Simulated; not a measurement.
# SnSeS (model structure): what the settings do to the optical spectrum

How far do the settings move the optical read-outs of SnSeS (model structure)? The cell was made here by substitution or stacking, whether or not such a phase is known.

Program: an electronic-structure code. Level of theory: DFT, PBE, plane-wave PAW, default files, scalar-relativistic, independent-particle optical response without local fields. Results are calculated unless marked as measured.

**1. The starting structure**

The cell holds 3 atoms: 1 Sn, 1 Se and 1 S. Its edges and angles: a = 3.317 Å, b = 3.317 Å, c = 29.354 Å, α = 90.0°, β = 90.0°, γ = 120.0°. All Ti replaced by Sn in a single layer of TiSeS. Vacuum lies along c. The height across the vacuum is the one that the program set for its solve, not the one typed.

**2. Relaxation**

The structure was built or cut out here, so it is relaxed before any spectrum is computed.

This step: DFT, PBE, plane-wave PAW, default files, scalar-relativistic, relaxation.

File input.yaml:

```yaml
crystal:
  lattice:
    - [3.31702573, 0.0, 0.0]
    - [-1.65851287, 2.87262855, 0.0]
    - [0.0, 0.0, 18.92030911]
  atoms:
    - { symbol: Sn, position: [0.0, 0.0, 0.49346447] }
    - { symbol: Se, position: [0.66666667, 0.33333333, 0.57338539] }
    - { symbol: S, position: [0.33333333, 0.66666667, 0.42661461] }
  periodic: [true, true, false]
kpoints:
  mp_grid: { grid: [9, 9, 1] }
scf:
  occupations: { method: fermi_dirac, width: 0.05 }
hamiltonian:
  xc: pbe
  pseudopotentials: { kind: paw }
output:
  forces: true
  stress: true
relax:
  f_tol: 0.02
  max_steps: 50
  cell: {}
```

On the command line:

```console
dft run input.yaml --threads 4 --pin off --max-ram 8192MiB --backend cpu --events-out ev --progress --plain --runs-dir out
```

Numbers of over 12 decimals in the logs are rounded to 6 here.

Output:

```text
[...]
F+E_penalty+E_count = -12396.39071727 eV   max|allowed force component| = 5.629e-3 eV/Å   (the final SCF, on the basis selected at the relaxed cell)
  cell:  # Å, volume = 364.1124 Å³
    - [3.784596, 3.2936700606358005e-9, 0]
    - [-1.892298, 3.277557, 0]
    - [0, 0, 29.353897]
  atoms:
    - { symbol: Sn, position: [-1.9430448605606923e-19, 1.943044860560699e-19, 0.319094] }
    - { symbol: Se, position: [0.666667, 0.333333, 0.374113] }
    - { symbol: S, position: [0.333333, 0.666667, 0.269418] }
[key lines of the parts left out:]
SCF converged after 7 iterations
Free energy (F): -12396.390717 eV
Fermi energy:    -5.729958 eV
P = ½ c Tr σ = 0.0190 N/m
```

Elapsed: 6.7 s, on 4 threads of AMD EPYC 9R45, shared host; peak memory 0.71 GiB; 24 s of CPU time.

With the open boundary the program solves in a cell lengthened to 29.4 Å along the normal; volumes below are of that cell.

The steps of the relaxation:

```csv
step,energy less that of the first step (eV),largest force component (eV/Å),volume (Å³)
1,0.0000,6.3895,279.70
2,-1.8487,1.8457,290.80
3,-2.5913,0.8109,319.72
4,-2.8839,0.2104,348.85
5,-2.9122,0.0416,360.33
6,-2.9131,0.0069,363.08
7*,-2.9244,0.0132,363.08
8,-2.9245,0.0056,364.11
9*,-2.9246,0.0056,364.11
```

Relaxation steps marked * repeat the geometry before them on a plane-wave basis chosen anew for their cell, so energy and pressure can jump there.

The run keeps the 6 symmetry operations that it works with, so distortions that break them were not tested.

```csv
cell as run,before,after,change
a (Å),3.317,3.785,+14.1 %
b (Å),3.317,3.785,+14.1 %
```

The atoms that moved most (Å, along periodic axes as changes of fractional coordinates times the final cell, across vacuum about the mean position):

```csv
atom,dx,dy,dz,length
S3,0.000,0.000,-0.163,0.163
Se2,0.000,0.000,0.133,0.133
Sn1,0.000,0.000,0.030,0.030
```

Final coordinates:

```cif
data_structure
_symmetry_space_group_name_H-M 'P 1'
_symmetry_Int_Tables_number 1
_cell_length_a 3.7846
_cell_length_b 3.7846
_cell_length_c 29.3539
_cell_angle_alpha 90.000
_cell_angle_beta 90.000
_cell_angle_gamma 120.000
_cell_volume 364.11
loop_
_atom_site_label
_atom_site_type_symbol
_atom_site_fract_x
_atom_site_fract_y
_atom_site_fract_z
_atom_site_occupancy
Sn1 Sn 0.00000 0.00000 0.31909 1
Se2 Se 0.66667 0.33333 0.37411 1
S3 S 0.33333 0.66667 0.26942 1
```

The relaxation ends with a largest force component of 0.0056 eV/Å.

**3. Spectrum**

With the density converged, the vertical transitions are summed over the zone.

This step: DFT, PBE, plane-wave PAW, default files, scalar-relativistic, independent-particle optical response without local fields.

File input.yaml:

```yaml
crystal:
  lattice:
    - [3.7845963281, 3.3e-09, 0.0]
    - [-1.8922981669, 3.2775565616, 0.0]
    - [0.0, 0.0, 29.3538970518]
  atoms:
    - { symbol: Sn, position: [0.0, 0.0, 0.3190944388] }
    - { symbol: Se, position: [0.6666666667, 0.3333333333, 0.3741133772] }
    - { symbol: S, position: [0.3333333333, 0.6666666667, 0.26941767] }
  periodic: [true, true, false]
kpoints:
  mp_grid: { grid: [8, 8, 1] }
scf:
  occupations: { method: fixed }
hamiltonian:
  xc: pbe
  pseudopotentials: { kind: paw }
output:
  optics:
    e_range: [0, 20]
    de: 0.05
    sigma: 0.05
    nscf_kmesh: { grid: [15, 15, 1] }
    bands: { spectra_wanted_up_to: 20 }
```

Output:

```text
[...]
Crystal: 3 atoms, lattice volume = 364.112 Å³
Basis set: ecut = 420 eV, 7107 PW (Γ)
Bands: 22, of which v1, the nominal top of the filled ones, is band 18 counted from 1 (17 counted from 0)
[...]
k-points: 10 of 64 (time reversal used)
[...]
SCF 1 converged in 11 iterations: F = -12396.389987 eV  dr2 = 2.22e-12
[...]
SCF converged after 11 iterations
Free energy (F): -12396.389987 eV
[...]
Fermi energy:    -6.245043 eV
[...]
(head of the table of spectra)
# eps_inf(xx yy zz) = 2.940207 2.940207 2.317024
# eps_inf_bands = all
# eps_inf_summed_bands(xx yy zz) = 2.928947 2.928947 2.305721
# eps_inf_completed(xx yy zz) = 2.940207 2.940207 2.317024
# k_sum = mesh_cells
# eps2_relative_error = 0.0007
# eps_inf_relative_error = 0.0041
# f_sum_n_eff(xx yy zz) = 20.024162 20.024162 19.971134 of n_electrons = 36.000000
# f_sum_n_eff_momentum_only(xx yy zz) = 17.862301 17.862301 17.818953
# n_bands = 114
# n_bands_set_by = photon_energy
# valid_up_to_ev = 27.021446
# evaluated_top_ev = 77.250000
# all_electron_strengths = true
# band_completion = completed
# lanczos_steps = 4
# wanted_up_to_ev = 20.000000
# change_inside_cells = 0.0003 (estimated)
```

Run time: 29 s. Hardware: 4 threads; peak memory 1.6 GiB; 1.8 min of CPU time.

This step gave:

* static polarisability along x: 4.532 Å
* onset (0.5 % absorbance, or the direct gap if higher): 1.393 eV
* strongest absorbance peak: 4.677 eV
* peak absorbance: 27.86 %
* least direct gap on the mesh: 1.382 eV
* bands summed: 114
* spectra valid up to: 27.02 eV
* program's estimate of the k-sum error in Im epsilon: 0.07 %
* electrons in the f-sum: 20.02

The absorbance of the free sheet, E ∥ x or y has structure finer than the step of the table below, so its rows give means over 0.5 eV, whole bins alone (the curve runs from 0 to 20 eV). Peaks (eV: height): 3.65: 23.2, 4.70: 27.3, 6.00: 17.6, 6.40: 19.9, 6.65: 18.2, 8.60: 15.5.

The absorbance of the free sheet, E ∥ x or y by photon energy; means over each step:

```csv
photon energy (eV),"absorbance of the free sheet, E ∥ x or y (%)"
1.0,0
1.5,0.746
2.0,2.03
2.5,3.33
3.0,4.51
3.5,16.1
4.0,13.3
4.5,16.8
5.0,16.3
5.5,13.2
6.0,15.0
6.5,15.7
7.0,7.54
7.5,5.49
8.0,6.14
8.5,11.5
9.0,10.4
9.5,7.07
10.0,6.26
10.5,4.68
11.0,5.01
11.5,5.14
12.0,4.50
12.5,4.51
13.0,3.67
13.5,3.55
14.0,2.87
14.5,2.59
15.0,2.42
15.5,2.18
16.0,1.68
16.5,1.57
17.0,1.71
17.5,1.65
18.0,1.51
18.5,1.29
19.0,1.14
19.5,1.04
```

**4. Settings drawn wide**

A run with unusual but legal settings.

Edit input.yaml of step 3 so:

```diff
@@ -11,5 +11,6 @@
 kpoints:
-  mp_grid: { grid: [8, 8, 1] }
+  mp_grid: { grid: [4, 4, 1], shift: [0.5, 0.5, 0.0] }
 scf:
   occupations: { method: fixed }
+  eigensolver: { kind: davidson }
 hamiltonian:
```

Output:

```text
Warning: crystal.symmetry: narrowed to the stabiliser of the k-point mesh — unitary ops 6 → 2; excluded 4 operations that carry a point of the 4×4×1 mesh (shift [0.5, 0.5, 0]) off the mesh (the run samples exactly the mesh kpoints.mp_grid names, as under crystal.symmetry.detect: false, and its converged state has the mesh's symmetry, not the crystal's; ε∞, the Born charges and the force constants of a linear response (`dielectric:` by the response, `phonons.method: dfpt`) are averaged over those of the crystal's operations that the state keeps within a tolerance, where `mesh_tensors`, `unaveraged_element` or `gamma_mean_max_change_ev_ang2` stands beside them; [rest of the remark cut]
[...]
davidson cushion auto → on  (no smearing: the cushion is to keep the highest requested band from converging to the state above it; pin scf.eigensolver.cushion to override)
Crystal: 3 atoms, lattice volume = 364.112 Å³
Basis set: ecut = 420 eV, 7107 PW (Γ)
Bands: 22, of which v1, the nominal top of the filled ones, is band 18 counted from 1 (17 counted from 0)
Symmetry: 2 space group operations
k-points: 6 of 16 (time reversal used)
[...]
SCF iter   1: F=—  HF=-12396.421740 eV  |F-HF|=—  |Δ(HF+E_count)|=         —  Δρ=1.35e-3  dr2=4.79e-2  ethr=1.77e-3  ⟨swp⟩=10.0  Hψ=624  notcnv=0
[...]
SCF iter  13: F=-12396.419389 eV  HF=-12396.419389 eV  |F-HF|=7.28e-11  |Δ(HF+E_count)|=  2.55e-11  Δρ=1.31e-8  dr2=7.61e-13  ethr=1.00e-12  ⟨swp⟩=2.7  Hψ=300  notcnv=0
SCF 1 converged in 13 iterations: F = -12396.419389 eV  dr2 = 7.61e-13
[...]
NSCF: frozen V_eff on 64 k-points
[...]
output.optics: what the bands over the 114 summed would add to eps1, eps2 and the energy-loss function is held between a lower and an upper bound (4 Lanczos steps). eps1, eps2 and their loss function (loss_summed_bands) are given on every row as the summed bands alone make them. Along an axis, on a row where the two bounds hold the loss function to about 1 % of the greater of itself and 0.5 % of |1/eps|, its cell (loss_completed) is given, with the completed eps1 and eps2 that it is formed of (a cell that is left empty reads nan in the table and null in the record). The two bounds hold it so along every axis on all 401 rows up to 20.000 eV. [rest of the remark cut]
SCF converged after 13 iterations
Free energy (F): -12396.419389 eV
[...]
Internal energy: -12396.419389 eV  (E = F + TS)
E sigma→0 (E₀):  -12396.419389 eV
Fermi energy:    -6.278098 eV
[...]
--- Band table (eV; the first three rows and the last of 6) ---
  k-point 0: bands = [... 14 lower, -8.5890, -7.4144, -7.0429, -6.6691, -3.8979, -1.6330, -1.4226, -0.5853]
  k-point 1: bands = [... 14 lower, -9.1278, -8.5769, -7.1130, -6.8472, -4.7045, -1.3322, -0.6745, -0.3225]
  k-point 2: bands = [... 14 lower, -9.0083, -8.1116, -7.1832, -6.7345, -4.2587, -1.3965, -0.7934, -0.3432]
  k-point 5: bands = [... 14 lower, -8.5103, -8.4713, -6.9753, -6.5835, -4.9967, -1.9294, -0.6233, -0.2782]
```

Run time: 64 s. Hardware: 4 threads; peak memory 2.4 GiB; 4.2 min of CPU time.

In the SCF lines HF is the Harris–Foulkes energy and dr2 the Hartree energy of the density residual, in eV; the loop may stop once dr2 is under the threshold and the program's other checks hold. Hψ counts applications of the Hamiltonian.

The run finished with changed settings (kpoints.mp_grid.grid = [4, 4, 1], scf.eigensolver.kind = "davidson" and kpoints.mp_grid.shift = [0.5, 0.5, 0.0]); it serves as a test.

The static polarisability goes from 4.53 to 4.52 Å, the least direct gap stays at 1.38 eV, the onset goes from 1.39 to 1.40 eV and the strongest peak hardly moves (4.677 to 4.686 eV), at 2.3 times the base run's time.

The absorbance of the free sheet has structure finer than the step of the table below, so its rows give means over 1 eV, whole bins alone (the curve runs from 0 to 20 eV). Peaks (eV: height): sound run 3.6: 23.2, 4.7: 27.3, 6.0: 17.6, 6.4: 19.9, 6.7: 18.2, 8.6: 15.5; this run 3.6: 23.2, 4.7: 27.8, 6.0: 17.5, 6.4: 20.1, 6.7: 18.1, 8.6: 15.5.

The runs together. Table of absorbance of the free sheet by photon energy; means over each step:

```csv
photon energy (eV),sound run (%),this run (%)
1,0.0908,0.0869
2,1.84,1.83
3,6.42,6.37
4,14.9,14.9
5,16.9,17.0
6,14.6,14.6
7,9.08,9.09
8,6.54,6.53
9,10.5,10.5
10,6.03,6.03
11,4.89,4.89
12,4.73,4.73
13,3.84,3.84
14,2.95,2.96
15,2.46,2.47
16,1.70,1.70
17,1.71,1.71
18,1.45,1.45
19,1.17,1.17
```

**5. A changed input**

In this try the input is made faulty on purpose, to show what that does.

Edit input.yaml of step 4 so:

```diff
@@ -11,6 +11,6 @@
 kpoints:
-  mp_grid: { grid: [4, 4, 1], shift: [0.5, 0.5, 0.0] }
+  mp_grid: { grid: [8, 8, 1] }
 scf:
   occupations: { method: fixed }
-  eigensolver: { kind: davidson }
+  max_iter: 60
 hamiltonian:
@@ -25 +25,2 @@
     bands: { spectra_wanted_up_to: 20 }
+    scheme: tetrahedron
```

Output:

```text
Error: YAML parse error: error: line 26 column 5: unknown variant `tetrahedron`, expected one of fermi_dirac, gaussian, methfessel_paxton
  --> <input>:26:5
   |
24 |     nscf_kmesh: { grid: [15, 15, 1] }
25 |     bands: { spectra_wanted_up_to: 20 }
26 |     scheme: tetrahedron
   |     ^ unknown variant `tetrahedron`, expected one of fermi_dirac, gaussian, methfessel_paxton
```

Elapsed: 0.02 s, on 4 threads; peak memory 0.031 GiB.

The run ended with an error.

The program's message: “Error: YAML parse error: error: line 26 column 5: unknown variant `tetrahedron`, expected one of fermi_dirac, gaussian, methfessel_paxton”

The change that led to it: output.optics.scheme = "tetrahedron".

The cure is to go back to the base run's input.

**6. Sum at the mesh points, 14×14×1**

Without k·p interpolation the sum runs over the mesh points alone, as most programs do it; it is cheaper and noisier.

Edit input.yaml of step 5 so:

```diff
@@ -14,3 +14,2 @@
   occupations: { method: fixed }
-  max_iter: 60
 hamiltonian:
@@ -23,4 +22,4 @@
     sigma: 0.05
-    nscf_kmesh: { grid: [15, 15, 1] }
+    nscf_kmesh: { grid: [14, 14, 1] }
+    kdotp_interpolation: "off"
     bands: { spectra_wanted_up_to: 20 }
-    scheme: tetrahedron
```

Output:

```text
[...]
Crystal: 3 atoms, lattice volume = 364.112 Å³
Basis set: ecut = 420 eV, 7107 PW (Γ)
Bands: 22, of which v1, the nominal top of the filled ones, is band 18 counted from 1 (17 counted from 0)
[...]
k-points: 10 of 64 (time reversal used)
[...]
SCF 1 converged in 11 iterations: F = -12396.389987 eV  dr2 = 2.22e-12
[...]
SCF converged after 11 iterations
Free energy (F): -12396.389987 eV
[...]
Fermi energy:    -6.245043 eV
[...]
(head of the table of spectra)
# eps_inf(xx yy zz) = 2.944611 2.944611 2.317047
# eps_inf_bands = all
# eps_inf_summed_bands(xx yy zz) = 2.933393 2.933393 2.305769
# eps_inf_completed(xx yy zz) = 2.944611 2.944611 2.317047
# k_sum = mesh_points (output.optics.kdotp_interpolation: off)
# eps_inf_relative_error = 0.0032
# f_sum_n_eff(xx yy zz) = 20.029500 20.029500 19.972161 of n_electrons = 36.000000
# f_sum_n_eff_momentum_only(xx yy zz) = 17.865861 17.865861 17.818932
# n_bands = 114
# n_bands_set_by = photon_energy
# valid_up_to_ev = 27.038677
# evaluated_top_ev = 77.050000
# all_electron_strengths = true
# band_completion = completed
# lanczos_steps = 5
# wanted_up_to_ev = 20.000000
```

The job ended after 14 s (4 threads; peak memory 1.4 GiB).

This step gave:

* static polarisability along x: 4.542 Å
* least direct gap on the mesh: 1.366 eV
* spectra valid up to: 27.04 eV
* electrons in the f-sum: 20.03

The sum runs over mesh points 0.14 Å⁻¹ apart with no interpolation, so peaks are partly noise of the mesh and static values carry its error.

The absorbance of the free sheet has structure finer than the step of the table below, so its rows give means over 0.5 eV, whole bins alone (the curve runs from 0 to 20 eV). Peaks (eV: height): base run 3.65: 23.2, 4.70: 27.3, 6.00: 17.6, 6.40: 19.9, 6.65: 18.2, 8.60: 15.5; sum at the mesh points, 14×14×1 3.65: 25.1, 4.65: 33.1, 5.00: 27.4, 5.30: 20.1, 6.00: 23.2, 6.35: 19.9, 6.60: 20.1.

The runs together. Table of absorbance of the free sheet by photon energy; means over each step:

```csv
photon energy (eV),base run (%),"sum at the mesh points, 14×14×1 (%)"
1.0,0,8.6e-5
1.5,0.746,0.882
2.0,2.03,1.71
2.5,3.33,3.17
3.0,4.51,5.14
3.5,16.1,15.4
4.0,13.3,13.8
4.5,16.8,16.1
5.0,16.3,16.0
5.5,13.2,11.4
6.0,15.0,15.9
6.5,15.7,15.0
7.0,7.54,8.02
7.5,5.49,5.36
8.0,6.14,6.12
8.5,11.5,11.3
9.0,10.4,10.2
9.5,7.07,7.57
10.0,6.26,5.64
10.5,4.68,5.17
11.0,5.01,4.85
11.5,5.14,5.24
12.0,4.50,4.02
12.5,4.51,4.96
13.0,3.67,3.47
13.5,3.55,3.68
14.0,2.87,2.83
14.5,2.59,2.50
15.0,2.42,2.46
15.5,2.18,2.17
16.0,1.68,1.66
16.5,1.57,1.61
17.0,1.71,1.70
17.5,1.65,1.65
18.0,1.51,1.45
18.5,1.29,1.28
19.0,1.14,1.19
19.5,1.04,1.03
```

The static polarisability goes from 4.53 to 4.54 Å and the least direct gap goes from 1.38 to 1.37 eV, in 49 % of the base run's time.

**7. Functional PBEsol**

The cell stays as it is, so only the potential changes with the functional.

This step: DFT, PBEsol, plane-wave PAW, default files, scalar-relativistic, independent-particle optical response without local fields.

Edit input.yaml of step 6 so:

```diff
@@ -15,3 +15,3 @@
 hamiltonian:
-  xc: pbe
+  xc: pbesol
   pseudopotentials: { kind: paw }
@@ -22,4 +22,3 @@
     sigma: 0.05
-    nscf_kmesh: { grid: [14, 14, 1] }
-    kdotp_interpolation: "off"
+    nscf_kmesh: { grid: [15, 15, 1] }
     bands: { spectra_wanted_up_to: 20 }
```

Output:

```text
[...]
Crystal: 3 atoms, lattice volume = 364.112 Å³
Basis set: ecut = 420 eV, 7107 PW (Γ)
Bands: 22, of which v1, the nominal top of the filled ones, is band 18 counted from 1 (17 counted from 0)
[...]
k-points: 10 of 64 (time reversal used)
[...]
SCF 1 converged in 13 iterations: F = -12259.919907 eV  dr2 = 6.43e-12
[...]
SCF converged after 13 iterations
Free energy (F): -12259.919907 eV
[...]
Fermi energy:    -6.266832 eV
[...]
(head of the table of spectra)
# eps_inf(xx yy zz) = 3.013448 3.013448 2.331220
# eps_inf_bands = all
# eps_inf_summed_bands(xx yy zz) = 3.002206 3.002206 2.319947
# eps_inf_completed(xx yy zz) = 3.013448 3.013448 2.331220
# k_sum = mesh_cells
# eps2_relative_error = 0.0007
# eps_inf_relative_error = 0.0041
# f_sum_n_eff(xx yy zz) = 20.062803 20.062803 20.016517 of n_electrons = 36.000000
# f_sum_n_eff_momentum_only(xx yy zz) = 17.883048 17.883048 17.840123
# n_bands = 114
# n_bands_set_by = photon_energy
# valid_up_to_ev = 27.010737
# evaluated_top_ev = 77.350000
# all_electron_strengths = true
# band_completion = completed
# lanczos_steps = 4
# wanted_up_to_ev = 20.000000
# change_inside_cells = 0.0003 (estimated)
```

It took 29 s on 4 threads; peak memory 1.5 GiB; 1.8 min of CPU time.

Numbers from this step:

- static polarisability along x: 4.703 Å
- onset (0.5 % absorbance, or the direct gap if higher): 1.334 eV
- strongest absorbance peak: 4.595 eV
- peak absorbance: 28.66 %
- least direct gap on the mesh: 1.322 eV
- spectra valid up to: 27.01 eV
- electrons in the f-sum: 20.06

(Continued in part 2 of 2.)

[Logs are printed without paths, hosts, clocks, repeated set-up lines and the standing remarks that a program may print on its own settings, such as how far it seeks lower states.]

[Hosts, paths, dates, database ids (printed as entryN), source tags and the programs' standing remarks are cut or masked in the printed files.]
